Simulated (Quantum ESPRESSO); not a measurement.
**CrB2 with spin–orbit coupling along several axes**

Aim: the energy of CrB2 with its moments along several crystal axes.

Calculated with Quantum ESPRESSO 7.5; PBE; plane waves with PseudoDojo 0.4.1 SR PBE standard potentials, then spin–orbit coupling on the fully relativistic files of the same set.

This is a report of a sequence of runs, with most program output left out.

## Step 1: The structure

It takes space group P6/mmm (No. 191, hexagonal). The conventional cell has a = 2.970 Å, b = 2.970 Å, c = 3.070 Å, α = 90.00°, β = 90.00°, γ = 120.00°. Nearest to Cr lie 12 B at 2.30 Å. B has 3 B at 1.71 Å and 6 Cr at 2.30 Å nearest. Farther neighbours are not listed.

As a file:

```cif
data_structure
_symmetry_space_group_name_H-M 'P 1'
_symmetry_Int_Tables_number 1
_cell_length_a 2.9700
_cell_length_b 2.9700
_cell_length_c 3.0700
_cell_angle_alpha 90.000
_cell_angle_beta 90.000
_cell_angle_gamma 120.000
_cell_volume 23.45
loop_
_atom_site_label
_atom_site_type_symbol
_atom_site_fract_x
_atom_site_fract_y
_atom_site_fract_z
_atom_site_occupancy
Cr1 Cr 0.00000 0.00000 0.00000 1
B2 B 0.33333 0.66667 0.50000 1
B3 B 0.66667 0.33333 0.50000 1
```

The cell comes from the Crystallography Open Database.

## Step 2: Collinear run on scalar-relativistic files

The input, pw.in:

```
&CONTROL
  calculation = 'scf'
  prefix = 'pwscf'
  outdir = './tmp'
  pseudo_dir = './pseudo'
  disk_io = 'low'
/
&SYSTEM
  ibrav = 0
  celldm(1) = 8
  nat = 3
  ntyp = 2
  ecutwfc = 70
  nbnd = 18
  occupations = 'smearing'
  smearing = 'fd'
  degauss = 0.00367493
  nspin = 2
  starting_magnetization(1) = 0.1786
  starting_magnetization(2) = 0
/
&ELECTRONS
  conv_thr = 6d-11
  electron_maxstep = 150
  mixing_beta = 0.3
/
ATOMIC_SPECIES
Cr     51.9961 Cr.upf
B      10.8100 B.upf
CELL_PARAMETERS alat
   0.7015608237673    0.0000000000000    0.0000000000000
  -0.3507804118837    0.6075694956730    0.0000000000000
   0.0000000000000    0.0000000000000    0.7251824003251
ATOMIC_POSITIONS crystal
Cr      0.0000000000    0.0000000000    0.0000000000
B       0.3333333333    0.6666666667    0.5000000000
B       0.6666666667    0.3333333333    0.5000000000
K_POINTS automatic
10 10 10 0 0 0
```

Run with:

```console
$ OMP_NUM_THREADS=1 mpirun -n 2 pw.x -nk 2 -in pw.in > pw.out
```

The job ended after 51 s (2 MPI ranks of Arm Neoverse V1, shared host; peak memory 0.19 GiB; 1.7 min of CPU time).

Spin moment in the atom's sphere by atom:

```csv
atom,spin moment in the atom's sphere (μB)
Cr1,1.45
B2,-0.02
B3,-0.02
```

Numbers from this step:

- smearing term TS: 0.01814 eV
- magnetization: 1.507 μB
- absolute magnetization: 1.655 μB
- final state: ferromagnetic

## Step 3: One pass along [001] on 13×13×13

Each pass runs in a folder of its own that holds a copy of a collinear save from that input. The collinear spin density is turned to the axis, and its potential is diagonalised once with spin–orbit coupling on fully relativistic PseudoDojo files; the sums over occupied states, with the smearing term, are then compared.

The input, pass.in:

```
&CONTROL
  calculation = 'nscf'
  prefix = 'pwscf'
  outdir = './tmp'
  pseudo_dir = './pseudo_fr'
  disk_io = 'low'
/
&SYSTEM
  ibrav = 0
  celldm(1) = 8
  nat = 3
  ntyp = 2
  ecutwfc = 70
  nbnd = 34
  occupations = 'smearing'
  smearing = 'fd'
  degauss = 0.00367493
  noncolin = .true.
  lspinorb = .true.
  lforcet = .true.
  starting_magnetization(1) = 0.1786
  angle1(1) = 0
  angle2(1) = 0
  starting_magnetization(2) = 0
  angle1(2) = 0
  angle2(2) = 0
/
&ELECTRONS
  conv_thr = 6d-11
  electron_maxstep = 150
  mixing_beta = 0.3
  startingpot = 'file'
  startingwfc = 'random'
  diago_thr_init = 1d-09
  diago_full_acc = .true.
/
ATOMIC_SPECIES
Cr     51.9961 Cr.upf
B      10.8100 B.upf
CELL_PARAMETERS alat
   0.7015608237673    0.0000000000000    0.0000000000000
  -0.3507804118837    0.6075694956730    0.0000000000000
   0.0000000000000    0.0000000000000    0.7251824003251
ATOMIC_POSITIONS crystal
Cr      0.0000000000    0.0000000000    0.0000000000
B       0.3333333333    0.6666666667    0.5000000000
B       0.6666666667    0.3333333333    0.5000000000
K_POINTS automatic
13 13 13 0 0 0
```

Run with:

```console
$ OMP_NUM_THREADS=1 mpirun -n 2 pw.x -nk 2 -in pass.in > pass.out
```

Wall time 2.3 min (2 MPI ranks); peak memory 0.35 GiB; 4.4 min of CPU time.

## Step 4: One pass along [100] on 13×13×13

pass.in: that of step 3 with these lines changed.

```diff
@@ -21,6 +21,6 @@
   starting_magnetization(1) = 0.1786
-  angle1(1) = 0
+  angle1(1) = 90
   angle2(1) = 0
   starting_magnetization(2) = 0
-  angle1(2) = 0
+  angle1(2) = 90
   angle2(2) = 0
```

Run time: 5.2 min. Hardware: 2 MPI ranks; peak memory 0.67 GiB.

## Step 5: The smearing term

The sum of energies times occupations is what pw.x prints as eband (for fewer than 100 k points). With Fermi–Dirac smearing the quantity to compare holds −TS as well, computed here from the energies and weights in the run's XML file (meV a cell, from the first axis, mesh 13×13×13):

```csv
axis,plain sum,−TS,free energy
[001],0.0000,0.0000,0.0000
[100],0.2183,-0.0685,0.1498
```

## Step 6: Side by side

A pass yields neither state nor moment: for the force theorem these columns are the collinear run's. Anisotropy, by row:

```csv
way,mesh,axis,state,energy less the first axis' (meV a primitive cell),largest spin moment (μB),CPU time (s)
force theorem,13x13x13,[001],ferromagnetic,0,1.447,262.2
force theorem,13x13x13,[100],ferromagnetic,0.1498,1.447,604.7
```

## Step 7: Results

| Item | Value |
| --- | --- |
| state | ferromagnetic |
| largest spin moment | 1.45 μB |
| easy axis of those tried, on this mesh | not resolved |
| energy along [100] less [001] (force theorem) | 0.150 meV a primitive cell, 1.0 MJ/m³ |

What this shows: On 13×13×13, leaving out the smearing term would shift a difference by 0.068 meV, against 0.15 meV for the largest. Differences this small usually change with the mesh, so the easy axis is taken as not resolved. One mesh cannot show that the size is converged, and with itinerant moments even the sign can change with the mesh. Shape anisotropy is not included. The moments were started parallel in the primitive cell; if the crystal orders otherwise, its anisotropy is another. The cutoff lies under the 94 Ry that these files are usually run at.

[Logs and program files are shortened in this print: banners, set-up blocks, solver, clock and traceback lines can be left out without a mark of their own.]

[Logs are printed without paths, hosts, clocks, repeated set-up lines and the standing remarks that a program may print on its own settings, such as how far it seeks lower states.]

[Hosts, paths, dates, database ids (printed as entryN), source tags and the programs' standing remarks are cut or masked in the printed files.]

[Where a cell is said to come from a database of computed structures, the database is the Materials Project.]
